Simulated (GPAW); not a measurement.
# Core-hole calculation of the V K edge in V2H (C2/m), part 2 of 3

What does one-electron theory with a core hole give for the V K edge of V2H (C2/m)?

GPAW 26.7.0; X-ray absorption from dipole matrix elements to empty bands, plane-wave PAW LDA.

So far. Step 2 (Ground state of the crystal): The mesh shows no gap, so the system is treated as a metal and the core electron is put at the Fermi level (neutral cell). Step 3 (Spectrum without a core hole, V atom 1): Main maxima below 30 eV (height): 1.1 eV (0.51), 4.7 eV (0.61), 16.2 eV (1.70) and 25.1 eV (1.09). A K edge sees empty p states. The weak features of the first eV are p character mixed into the empty d bands; the main 4p edge lies above them.

The database entry behind the starting cell has ideal inner coordinates that were not refined, so it need not match the best structure at ambient conditions.

## (4) Supercell without a hole, the energy reference

Level of this step: plane-wave PAW DFT, LDA, self-consistent field (GPAW).

The photon energy needs a difference of total energies, so the cell and mesh of the coming hole run are first run without a hole.

File scf.py:

```python
import numpy as np
from ase import Atoms
from ase.parallel import parprint, paropen
from gpaw import GPAW, PW, FermiDirac, Mixer, MixerDif, setup_paths
from gpaw.test import gen
setup_paths.insert(0, '.')
gen('V', name='nch1s', xcname='LDA', corehole=(1, 0, 0), write_xml=True)
from gpaw.mpi import world
world.barrier()

atoms = Atoms('V16H8',
    cell=[[1.80252794, 4.5, 4.43946704],
     [4.03252794, -3, 4.43946704],
     [6.69, 1.5, 0]],
    scaled_positions=[[0.09375, 0.15625, 0.03125],
     [0.84375, 0.40625, 0.28125],
     [0.46875, 0.78125, 0.15625],
     [0.96875, 0.28125, 0.65625],
     [0.59375, 0.65625, 0.53125],
     [0.21875, 0.03125, 0.40625],
     [0.71875, 0.53125, 0.90625],
     [0.34375, 0.90625, 0.78125],
     [0.28125, 0.46875, 0.09375],
     [0.03125, 0.71875, 0.34375],
     [0.65625, 0.09375, 0.21875],
     [0.15625, 0.59375, 0.71875],
     [0.78125, 0.96875, 0.59375],
     [0.40625, 0.34375, 0.46875],
     [0.90625, 0.84375, 0.96875],
     [0.53125, 0.21875, 0.84375],
     [0.9375, 0.0625, 0.3125],
     [0.6875, 0.3125, 0.5625],
     [0.3125, 0.6875, 0.4375],
     [0.8125, 0.1875, 0.9375],
     [0.4375, 0.5625, 0.8125],
     [0.0625, 0.9375, 0.6875],
     [0.5625, 0.4375, 0.1875],
     [0.1875, 0.8125, 0.0625]],
    magmoms=[2.0, 2.0, 2.0, 2.0, 2.0, 2.0, 2.0, 2.0, 2.0, 2.0, 2.0, 2.0, 2.0, 2.0, 2.0, 2.0, 0.0, 0.0, 0.0, 0.0, 0.0, 0.0, 0.0, 0.0],
    pbc=True)
atoms.calc = calc = GPAW(legacy_gpaw=True, mode=PW(430), xc='LDA', setups={0: 'nch1s'},
    kpts={'size': (3, 3, 3), 'gamma': True}, occupations=FermiDirac(0.1),
    charge=0, mixer=MixerDif(0.05, 8, 50), maxiter=150,
    convergence={'density': 0.0001}, txt='scf.txt')
energy = atoms.get_potential_energy() + calc.get_reference_energy()
ef = calc.get_fermi_level()
out = dict(energy=energy, fermi=ef, forces=atoms.get_forces().tolist(), magmoms=atoms.get_magnetic_moments().tolist())
parprint(f'all-electron energy {energy:.4f} eV, Fermi level {ef:.4f} eV')
ev = np.array([[calc.get_eigenvalues(k, s) for k in range(len(calc.get_ibz_k_points()))] for s in range(calc.get_number_of_spins())])
out['homo'], out['lumo'], out['counts'] = ev[ev < ef].max(), ev[ev > ef].min(), sorted(set((ev < ef).sum((0, 2)).tolist()))
out['filled'] = (ev[:, 0] < ef).sum(1).tolist()
import json
with paropen('out.json', 'w') as f:
    json.dump(out, f)
```

Command:

```console
$ OMP_NUM_THREADS=1 mpirun -n 4 gpaw python scf.py
```

Numbers of over 12 decimals in the logs are rounded to 6 here.

What it wrote:

```text
Input parameters:
  convergence: {density: 0.0001}
  kpts: {gamma: True,
         size: (3, 3, 3)}
  maxiter: 150
  mixer: {backend: pulay,
          beta: 0.05,
          method: difference,
          nmaxold: 8,
          weight: 50}
  mode: {ecut: 430.0,
         name: pw}
  occupations: {fixmagmom: False,
                name: fermi-dirac,
                width: 0.1}
  setups: {0: nch1s}

Initialize ...

[...]
4s(2) :    -0.178072     1.003464
3p(6) :    -1.615533     0.171625
4p(0) :    -0.056085     0.989693
3d(3) :    -0.197746     0.439587
*d    :     0.802254
--------------------------------

Diagonalizing with gridspacing h=0.050

state   all-electron     PAW
-------------------------------
3s:      -2.565793    -2.566150
3p:      -1.615533    -1.616425
3d:      -0.197746    -0.198316
*f:                    0.067119
-------------------------------
all-electron energy -412560.9406 eV, Fermi level 8.7366 eV
[key lines of the parts left out:]
Converged after 33 iterations.
Dipole moment: (0.000000, 0.000000, 0.000000) |e|*Ang
Free energy:   -182.552504
Fermi level: 8.73664
```

Elapsed: 8.8 min, on 4 MPI ranks of Intel Xeon Platinum 8559C (Emerald Rapids), shared host; peak memory 0.86 GiB; 35 min of CPU time.

Reference energy: -412560.941 eV with the cores included.

## (5) Spectrum with XCH, V atom 1

The holes are 6.6 Å apart. In GPAW the data set carries the hole's charge, so charge=0 means a charged cell and charge=-1 a neutral one. The excited electron is kept in the cell, where it fills the lowest empty states and screens the hole. After the field has converged, empty bands are computed with the density fixed and the dipole matrix elements are summed.

File xas.py:

```python
import numpy as np
from ase import Atoms
from ase.parallel import parprint, paropen
from gpaw import GPAW, PW, FermiDirac, Mixer, MixerDif, setup_paths
from gpaw.test import gen
setup_paths.insert(0, '.')
gen('V', name='fch1s', xcname='LDA', corehole=(1, 0, 1), write_xml=True)
from gpaw.mpi import world
world.barrier()

atoms = Atoms('V16H8',
    cell=[[1.80252794, 4.5, 4.43946704],
     [4.03252794, -3, 4.43946704],
     [6.69, 1.5, 0]],
    scaled_positions=[[0.09375, 0.15625, 0.03125],
     [0.84375, 0.40625, 0.28125],
     [0.46875, 0.78125, 0.15625],
     [0.96875, 0.28125, 0.65625],
     [0.59375, 0.65625, 0.53125],
     [0.21875, 0.03125, 0.40625],
     [0.71875, 0.53125, 0.90625],
     [0.34375, 0.90625, 0.78125],
     [0.28125, 0.46875, 0.09375],
     [0.03125, 0.71875, 0.34375],
     [0.65625, 0.09375, 0.21875],
     [0.15625, 0.59375, 0.71875],
     [0.78125, 0.96875, 0.59375],
     [0.40625, 0.34375, 0.46875],
     [0.90625, 0.84375, 0.96875],
     [0.53125, 0.21875, 0.84375],
     [0.9375, 0.0625, 0.3125],
     [0.6875, 0.3125, 0.5625],
     [0.3125, 0.6875, 0.4375],
     [0.8125, 0.1875, 0.9375],
     [0.4375, 0.5625, 0.8125],
     [0.0625, 0.9375, 0.6875],
     [0.5625, 0.4375, 0.1875],
     [0.1875, 0.8125, 0.0625]],
    magmoms=[2.0, 2.0, 2.0, 2.0, 2.0, 2.0, 2.0, 2.0, 2.0, 2.0, 2.0, 2.0, 2.0, 2.0, 2.0, 2.0, 0.0, 0.0, 0.0, 0.0, 0.0, 0.0, 0.0, 0.0],
    pbc=True)
atoms.calc = calc = GPAW(legacy_gpaw=True, mode=PW(430), xc='LDA', setups={0: 'fch1s'},
    kpts={'size': (3, 3, 3), 'gamma': True}, occupations=FermiDirac(0.1),
    charge=-1, mixer=MixerDif(0.05, 8, 50), maxiter=150,
    convergence={'density': 0.0001}, txt='scf.txt')
energy = atoms.get_potential_energy() + calc.get_reference_energy()
ef = calc.get_fermi_level()
out = dict(energy=energy, fermi=ef, forces=atoms.get_forces().tolist(), magmoms=atoms.get_magnetic_moments().tolist())
parprint(f'all-electron energy {energy:.4f} eV, Fermi level {ef:.4f} eV')
ev = np.array([[calc.get_eigenvalues(k, s) for k in range(len(calc.get_ibz_k_points()))] for s in range(calc.get_number_of_spins())])
out['homo'], out['lumo'], out['counts'] = ev[ev < ef].max(), ev[ev > ef].min(), sorted(set((ev < ef).sum((0, 2)).tolist()))
out['filled'] = (ev[:, 0] < ef).sum(1).tolist()

from ase.units import Ha
from gpaw.xas import dipole_matrix_elements
nb = int(calc.get_number_of_electrons() / 2) + 224
top, nb = nb, nb + 8 + nb // 12
nscf = calc.fixed_density(kpts={'size': (3, 3, 3), 'gamma': True}, nbands=nb,
    convergence={'bands': top, 'eigenstates': 1e-5}, maxiter=60, txt='nscf.txt')
cell = atoms.cell.array
ops = [cell.T @ U.T @ np.linalg.inv(cell.T) for U in nscf.wfs.kd.symmetry.op_scc]
E = np.arange(-6, 34, 0.1)
fwhm = np.interp(E, [4, 25], [1.01, 3.5])
Y, X, zero, highest = 0, 0, 1e9, 1e9
for spin in range(nscf.get_number_of_spins()):
    wfs = nscf.wfs
    A = dipole_matrix_elements(wfs.setups[0])
    eps = np.zeros((wfs.kd.nibzkpts, nb))
    d = np.zeros((3, A.shape[1], wfs.kd.nibzkpts, nb), complex)
    for kpt in wfs.kpt_u:
        if kpt.s == spin and 0 in kpt.P_ani:
            eps[kpt.k] = kpt.eps_n * Ha
            d[:, :, kpt.k] = (kpt.weight * wfs.nspins / 2) ** 0.5 * np.inner(A, kpt.P_ani[0])
    world.sum(eps)
    world.sum(d)
    T = np.einsum('amkn,bmkn->abkn', d, d.conj()).real
    T = sum(np.einsum('ai,ijkn,bj->abkn', R, T, R) for R in ops) / len(ops)
    empty = eps > ef
    zero, highest = min(zero, eps[empty].min()), min(highest, eps[:, top - 1].min())
    lines = [(eps, T, empty)] if spin == 0 else lines + [(eps, T, empty)]
for eps, T, empty in lines:
    f = np.einsum('aakn->akn', T).reshape(3, -1)
    x = eps.ravel() - zero
    w = np.interp(x, E, fwhm) / 2.35482
    g = np.exp(-0.5 * ((E[:, None] - x) / w) ** 2) / (w * (2 * np.pi) ** 0.5)
    Y = Y + (f * empty.ravel()) @ g.T
    X = X + (f * ~empty.ravel()) @ g.T
out.update(E=E.round(2).tolist(), xas=Y.tolist(), xes=X.tolist(), zero=zero, valid=highest - zero, nk=len(eps), nb=nb)
for i in range(0, len(E), 10):
    parprint(f'{E[i]:7.2f}', *(f'{v:10.3e}' for v in Y[:, i]))
import json
with paropen('out.json', 'w') as f:
    json.dump(out, f)
```

Command:

```console
$ OMP_NUM_THREADS=1 mpirun -n 4 gpaw python xas.py
```

What it wrote:

```text
Input parameters:
  charge: -1
  convergence: {density: 0.0001}
  kpts: {gamma: True,
         size: (3, 3, 3)}
  maxiter: 150
  mixer: {backend: pulay,
          beta: 0.05,
          method: difference,
          nmaxold: 8,
          weight: 50}
  mode: {ecut: 430.0,
         name: pw}
  occupations: {fixmagmom: False,
                name: fermi-dirac,
                width: 0.1}
  setups: {0: fch1s}

Initialize ...

[... PAW data sets ...]

Reference energy: -406895.317943  # eV

Spin-polarized calculation.
Initial magnetic moment: 32.000000

[... convergence settings ...]
Symmetries present (total): 1
  [... symmetry matrices ...]

27 k-points: 3 x 3 x 3 Monkhorst-Pack grid
14 k-points in the irreducible part of the Brillouin zone
       k-points in crystal coordinates                weights
   0:     0.00000000    0.00000000    0.00000000          1/27
   1:     0.00000000    0.00000000    0.33333333          2/27
   2:     0.00000000    0.33333333   -0.33333333          2/27
   3:     0.00000000    0.33333333    0.00000000          2/27
   4:     0.00000000    0.33333333    0.33333333          2/27
   5:     0.33333333   -0.33333333   -0.33333333          2/27
   6:     0.33333333   -0.33333333    0.00000000          2/27
   7:     0.33333333   -0.33333333    0.33333333          2/27
   8:     0.33333333    0.00000000   -0.33333333          2/27
   9:     0.33333333    0.00000000    0.00000000          2/27
          ...
  13:     0.33333333    0.33333333    0.33333333          2/27

Wave functions: Plane wave expansion
  Cutoff energy: 430.000 eV
  Number of coefficients (min, max): 4797, 4823
  Pulay-stress correction: 0.000000 eV/Ang^3 (de/decut=0.000000)
  Using FFTW library
  Wavefunction extrapolation:
    Improved wavefunction reuse through dual PAW basis

Occupation numbers: Fermi-Dirac:
  width: 0.1000  # eV

Eigensolver
   Davidson(niter=2)

Densities:
  Coarse grid: 32*35*35 grid
  Fine grid: 64*70*70 grid
  Total Charge: 0.000000

Density mixing:
  Method: difference
  Backend: pulay
  Linear mixing parameter: 0.05
  old densities: 8
  Width of damping distribution: 1.1
  Damping of long wavelength oscillations: 50

[... Hamiltonian set-up ...]
Number of atoms: 24
Number of atomic orbitals: 216
Number of bands in calculation: 154
Number of valence electrons: 217
Bands to converge: occupied

... initialized

Initializing position-dependent things.

Density initialized from atomic densities
Creating initial wave functions:
  154 bands from LCAO basis set

                              V     V
                          V
                    V          V
                  H      V   H
                  V    H     V
               VH    H    V H
               H   V      H
             V          V
                  V
        V     V

Atomic positions and initial magnetic moments

Positions:
   0 V      1.008132    0.000000    1.109867    ( 0.0000,  0.0000,  2.0000)
   1 V      5.040660    3.000000    5.549334    ( 0.0000,  0.0000,  2.0000)
   2 V      5.040660    0.000000    5.549334    ( 0.0000,  0.0000,  2.0000)
   3 V      7.270660    4.500000    5.549334    ( 0.0000,  0.0000,  2.0000)
   4 V      7.270660    1.500000    5.549334    ( 0.0000,  0.0000,  2.0000)
   5 V      3.238132    1.500000    1.109867    ( 0.0000,  0.0000,  2.0000)
   6 V      9.500660    3.000000    5.549334    ( 0.0000,  0.0000,  2.0000)
[...]
21 H      8.492528   -1.500000    4.439467    ( 0.0000,  0.0000,  0.0000)
  22 H      4.032528    1.500000    4.439467    ( 0.0000,  0.0000,  0.0000)
  23 H      4.032528   -1.500000    4.439467    ( 0.0000,  0.0000,  0.0000)

Unit cell:
           periodic     x           y           z      points  spacing
  1. axis:    yes    1.802528    4.500000    4.439467    32     0.1851
  2. axis:    yes    4.032528   -3.000000    4.439467    35     0.1658
[...]
Local magnetic moments:
   0 V  ( 0.000000,  0.000000, -0.062754)
   1 V  ( 0.000000,  0.000000,  0.006299)
   2 V  ( 0.000000,  0.000000, -0.000081)
   3 V  ( 0.000000,  0.000000,  0.005950)
   4 V  ( 0.000000,  0.000000, -0.000346)
   5 V  ( 0.000000,  0.000000,  0.005437)
   6 V  ( 0.000000,  0.000000,  0.000124)
[...]
13 V  ( 0.000000,  0.000000,  0.000997)
  14 V  ( 0.000000,  0.000000, -0.001860)
  15 V  ( 0.000000,  0.000000,  0.006959)
  16 H  ( 0.000000,  0.000000,  0.000207)
  17 H  ( 0.000000,  0.000000,  0.000001)
  18 H  ( 0.000000,  0.000000, -0.000010)
  19 H  ( 0.000000,  0.000000,  0.000152)
  20 H  ( 0.000000,  0.000000, -0.000006)
  21 H  ( 0.000000,  0.000000, -0.000009)
  22 H  ( 0.000000,  0.000000,  0.000009)
  23 H  ( 0.000000,  0.000000,  0.000157)

Energy contributions relative to reference atoms: (reference = -406895.317943)

Kinetic:        -28.497091
Potential:      +11.947283
External:        +0.000000
XC:            -204.573643
Entropy (-ST):   -0.490756
Local:           +1.681964
SIC:             +0.000000
--------------------------
Free energy:   -219.932243
Extrapolated:  -219.686865

Spin contamination: 0.061267 electrons
Showing only first 2 kpts
                      Up                     Down
 Kpt  Band  Eigenvalues  Occupancy  Eigenvalues  Occupancy
  0   106      8.59890    0.74380      8.59420    0.75267
  0   107      8.62015    0.70127      8.62067    0.70017
  0   108      8.85674    0.18056      8.84862    0.19288
  0   109      8.92331    0.10172      8.92582    0.09945

  1   106      8.58285    0.77318      8.58011    0.77795
  1   107      8.64148    0.65477      8.63977    0.65862
  1   108      8.65506    0.62345      8.65425    0.62537
  1   109      8.78381    0.31362      8.78327    0.31479

Fermi level: 8.70549

No gap
No difference between direct/indirect transitions

Forces in eV/Ang:
  0 V    -0.82561    0.00918    1.05845
  1 V    -1.28155    0.10122    1.41122
  2 V    -1.13010    0.01388    1.37678
  3 V    -1.02066    0.10296    1.37918
  4 V    -1.12715    0.00793    1.38804
  5 V    -1.25627   -0.08624    1.40155
  6 V    -1.16062    0.00661    1.34418
[...]
21 H    -0.01116    0.00627    0.00655
 22 H     0.00870   -0.00247   -0.01074
 23 H    -0.00529    0.01774   -0.00983
Scalar-relativistic atomic LDA calculation for V (Vanadium, Z=23)
Core hole in 1s state (1s occupation: 1.0)
600 radial gridpoints.
|------------------------------------------------|
|------------------------------------------------|
[... the atom generator's iteration count ...]

Energy contributions:
-------------------------
Kinetic:     +750.608739
XC:           -36.844539
Potential:  -1459.196966
-------------------------
Total:       -745.432766

state      eigenvalue         ekin         rmax
-----------------------------------------------
1s^1.0 :  -206.473911   263.557363        0.043
2s^2.0 :   -24.503819    48.632019        0.249
2p^6.0 :   -21.271079    48.400814        0.199
3s^2.0 :    -3.276604    10.610277        0.785
3p^6.0 :    -2.317330     9.448682        0.792
3d^3.0 :    -0.719610     6.168524        0.788
4s^2.0 :    -0.480533     1.482120        2.397
4p^0.0 :    -0.308007     1.047701        2.838
-----------------------------------------------
(units: Bohr and Hartree)

Generating PAW setup
Kinetic energy of the core from tauc = 654.938161
Cutoffs:
rc(s)=2.370
rc(p)=2.420
rc(d)=2.210
rc(vbar)=2.310
rc(comp)=2.240
rc(nct)=2.420

Kinetic energy of the core states: 651.226283
Charge: 1.0
Core electrons: 9.0
Valence electrons: 13.0
Pseudo-core charge: 0.000000
Shape function alpha=1.993
Pseudo-electron charge 3.988758
state    eigenvalue         norm
--------------------------------
3s(2) :    -3.276604     0.174624
4s(2) :    -0.480533     1.042241
3p(6) :    -2.317330     0.114792
4p(0) :    -0.308007     0.997174
3d(3) :    -0.719610     0.288758
*d    :     0.280390
--------------------------------

Diagonalizing with gridspacing h=0.050

state   all-electron     PAW
-------------------------------
3s:      -3.276604    -3.276952
3p:      -2.317330    -2.318136
3d:      -0.719610    -0.720213
*f:                   -0.024991
-------------------------------
all-electron energy -407115.0048 eV, Fermi level 8.7055 eV
  -6.00  2.049e-51  6.835e-51  3.299e-51
  -5.00  2.280e-38  7.103e-38  3.703e-38
  -4.00  1.162e-27  3.317e-27  1.884e-27
  -3.00  2.758e-19  7.069e-19  4.397e-19
  -2.00  3.188e-13  7.137e-13  4.854e-13
  -1.00  2.108e-09  3.897e-09  2.837e-09
  -0.00  1.389e-07  1.834e-07  1.441e-07
[...]
31.00  7.569e-07  7.436e-07  7.328e-07
  32.00  7.828e-07  7.903e-07  7.625e-07
  33.00  8.105e-07  8.254e-07  8.120e-07
[key lines of the parts left out:]
Converged after 28 iterations.
Dipole moment: (0.404780, 0.140550, 0.331691) |e|*Ang
```

The job ended after 17 min (4 MPI ranks; peak memory 1.2 GiB).

The V K spectrum, V atom 1, excited-electron core hole (neutral cell) (energy from the lowest empty level; intensity scaled to a mean of 1 over the first 20 eV; polarised curves are means over the symmetry-equivalent atoms):

| E (eV) | isotropic | ε ∥ x | ε ∥ y | ε ∥ z |
| --- | --- | --- | --- | --- |
| -2.0 | 0.00 | 0.00 | 0.00 | 0.00 |
| -1.5 | 0.00 | 0.00 | 0.00 | 0.00 |
| -1.0 | 0.00 | 0.00 | 0.01 | 0.00 |
| -0.5 | 0.05 | 0.04 | 0.06 | 0.05 |
| 0.0 | 0.21 | 0.19 | 0.25 | 0.20 |
| 0.5 | 0.40 | 0.41 | 0.41 | 0.39 |
| 1.0 | 0.45 | 0.51 | 0.36 | 0.48 |
| 1.5 | 0.39 | 0.46 | 0.27 | 0.45 |
| 2.0 | 0.36 | 0.41 | 0.26 | 0.40 |
| 2.5 | 0.40 | 0.43 | 0.34 | 0.42 |
| 3.0 | 0.43 | 0.43 | 0.40 | 0.45 |
| 3.5 | 0.44 | 0.44 | 0.42 | 0.45 |
| 4.0 | 0.53 | 0.57 | 0.48 | 0.54 |
| 4.5 | 0.61 | 0.62 | 0.55 | 0.67 |
| 5.0 | 0.61 | 0.62 | 0.58 | 0.63 |
| 5.5 | 0.57 | 0.61 | 0.55 | 0.56 |
| 6.0 | 0.53 | 0.56 | 0.51 | 0.54 |
| 6.5 | 0.48 | 0.52 | 0.47 | 0.45 |
| 7.0 | 0.48 | 0.51 | 0.48 | 0.45 |
| 7.5 | 0.64 | 0.61 | 0.66 | 0.65 |
| 8.0 | 0.88 | 0.84 | 0.91 | 0.89 |
| 8.5 | 1.03 | 1.03 | 1.06 | 1.00 |
| 9.0 | 1.10 | 1.12 | 1.12 | 1.04 |
| 9.5 | 1.16 | 1.15 | 1.20 | 1.13 |
| 10.0 | 1.24 | 1.20 | 1.29 | 1.23 |
| 10.5 | 1.30 | 1.27 | 1.33 | 1.30 |
| 11.0 | 1.33 | 1.32 | 1.31 | 1.35 |
| 11.5 | 1.34 | 1.31 | 1.31 | 1.40 |
| 12.0 | 1.36 | 1.27 | 1.38 | 1.43 |
| 12.5 | 1.41 | 1.26 | 1.55 | 1.42 |
| 13.0 | 1.46 | 1.27 | 1.72 | 1.40 |
| 13.5 | 1.50 | 1.31 | 1.79 | 1.39 |
| 14.0 | 1.50 | 1.37 | 1.74 | 1.39 |
| 14.5 | 1.50 | 1.43 | 1.65 | 1.41 |
| 15.0 | 1.51 | 1.50 | 1.59 | 1.43 |
| 15.5 | 1.53 | 1.55 | 1.58 | 1.46 |
| 16.0 | 1.56 | 1.57 | 1.61 | 1.50 |
| 16.5 | 1.57 | 1.56 | 1.62 | 1.53 |
| 17.0 | 1.54 | 1.52 | 1.58 | 1.53 |
| 17.5 | 1.46 | 1.44 | 1.47 | 1.46 |
| 18.0 | 1.34 | 1.33 | 1.33 | 1.35 |
| 18.5 | 1.21 | 1.21 | 1.19 | 1.22 |
| 19.0 | 1.11 | 1.12 | 1.09 | 1.13 |
| 19.5 | 1.05 | 1.07 | 1.01 | 1.07 |
| 20.0 | 1.02 | 1.05 | 0.97 | 1.04 |
| 20.5 | 1.00 | 1.05 | 0.93 | 1.02 |
| 21.0 | 0.99 | 1.06 | 0.89 | 1.02 |
| 21.5 | 0.97 | 1.06 | 0.85 | 1.01 |
| 22.0 | 0.97 | 1.05 | 0.84 | 1.02 |
| 22.5 | 0.97 | 1.05 | 0.85 | 1.03 |
| 23.0 | 0.99 | 1.05 | 0.88 | 1.04 |
| 23.5 | 1.01 | 1.06 | 0.93 | 1.06 |
| 24.0 | 1.04 | 1.06 | 0.98 | 1.07 |
| 24.5 | 1.06 | 1.07 | 1.02 | 1.08 |
| 25.0 | 1.06 | 1.07 | 1.04 | 1.07 |
| 25.5 | 1.06 | 1.07 | 1.04 | 1.06 |
| 26.0 | 1.04 | 1.05 | 1.03 | 1.04 |
| 26.5 | 1.01 | 1.02 | 1.00 | 1.01 |
| 27.0 | 0.98 | 0.99 | 0.97 | 0.98 |
| 27.5 | 0.95 | 0.96 | 0.94 | 0.96 |
| 28.0 | 0.94 | 0.95 | 0.92 | 0.95 |
| 28.5 | 0.94 | 0.95 | 0.91 | 0.96 |
| 29.0 | 0.95 | 0.96 | 0.92 | 0.98 |
| 29.5 | 0.97 | 0.98 | 0.93 | 0.99 |
| 30.0 | 0.99 | 1.00 | 0.96 | 1.00 |
| 30.5 | 1.00 | 1.02 | 0.99 | 1.00 |
| 31.0 | 1.02 | 1.03 | 1.02 | 1.00 |
| 31.5 | 1.04 | 1.05 | 1.05 | 1.01 |
| 32.0 | 1.06 | 1.07 | 1.08 | 1.04 |

Main maxima below 30 eV (height): 0.9 eV (0.45), 4.8 eV (0.62), 16.4 eV (1.57) and 25.0 eV (1.06). 

The total-energy difference is 5445.94 eV.

[end of part 2 of 3]

[Banner, clock and machine lines of the logs are left out without a mark of their own.]

[Logs are printed without paths, hosts, clocks, repeated set-up lines and the standing remarks that a program may print on its own settings, such as how far it seeks lower states.]

[Hosts, paths, dates, database ids (printed as entryN), source tags and the programs' standing remarks are cut or masked in the printed files.]

[Lists of maxima count a maximum above −3 eV only where it reaches 4 % of the highest in the window and stands out from its surroundings by 2 % of it (1.5 % where it reaches 55 %); shoulders and weaker maxima are passed over, and of the rest the first, up to two pre-edge ones and the few strongest are named.]
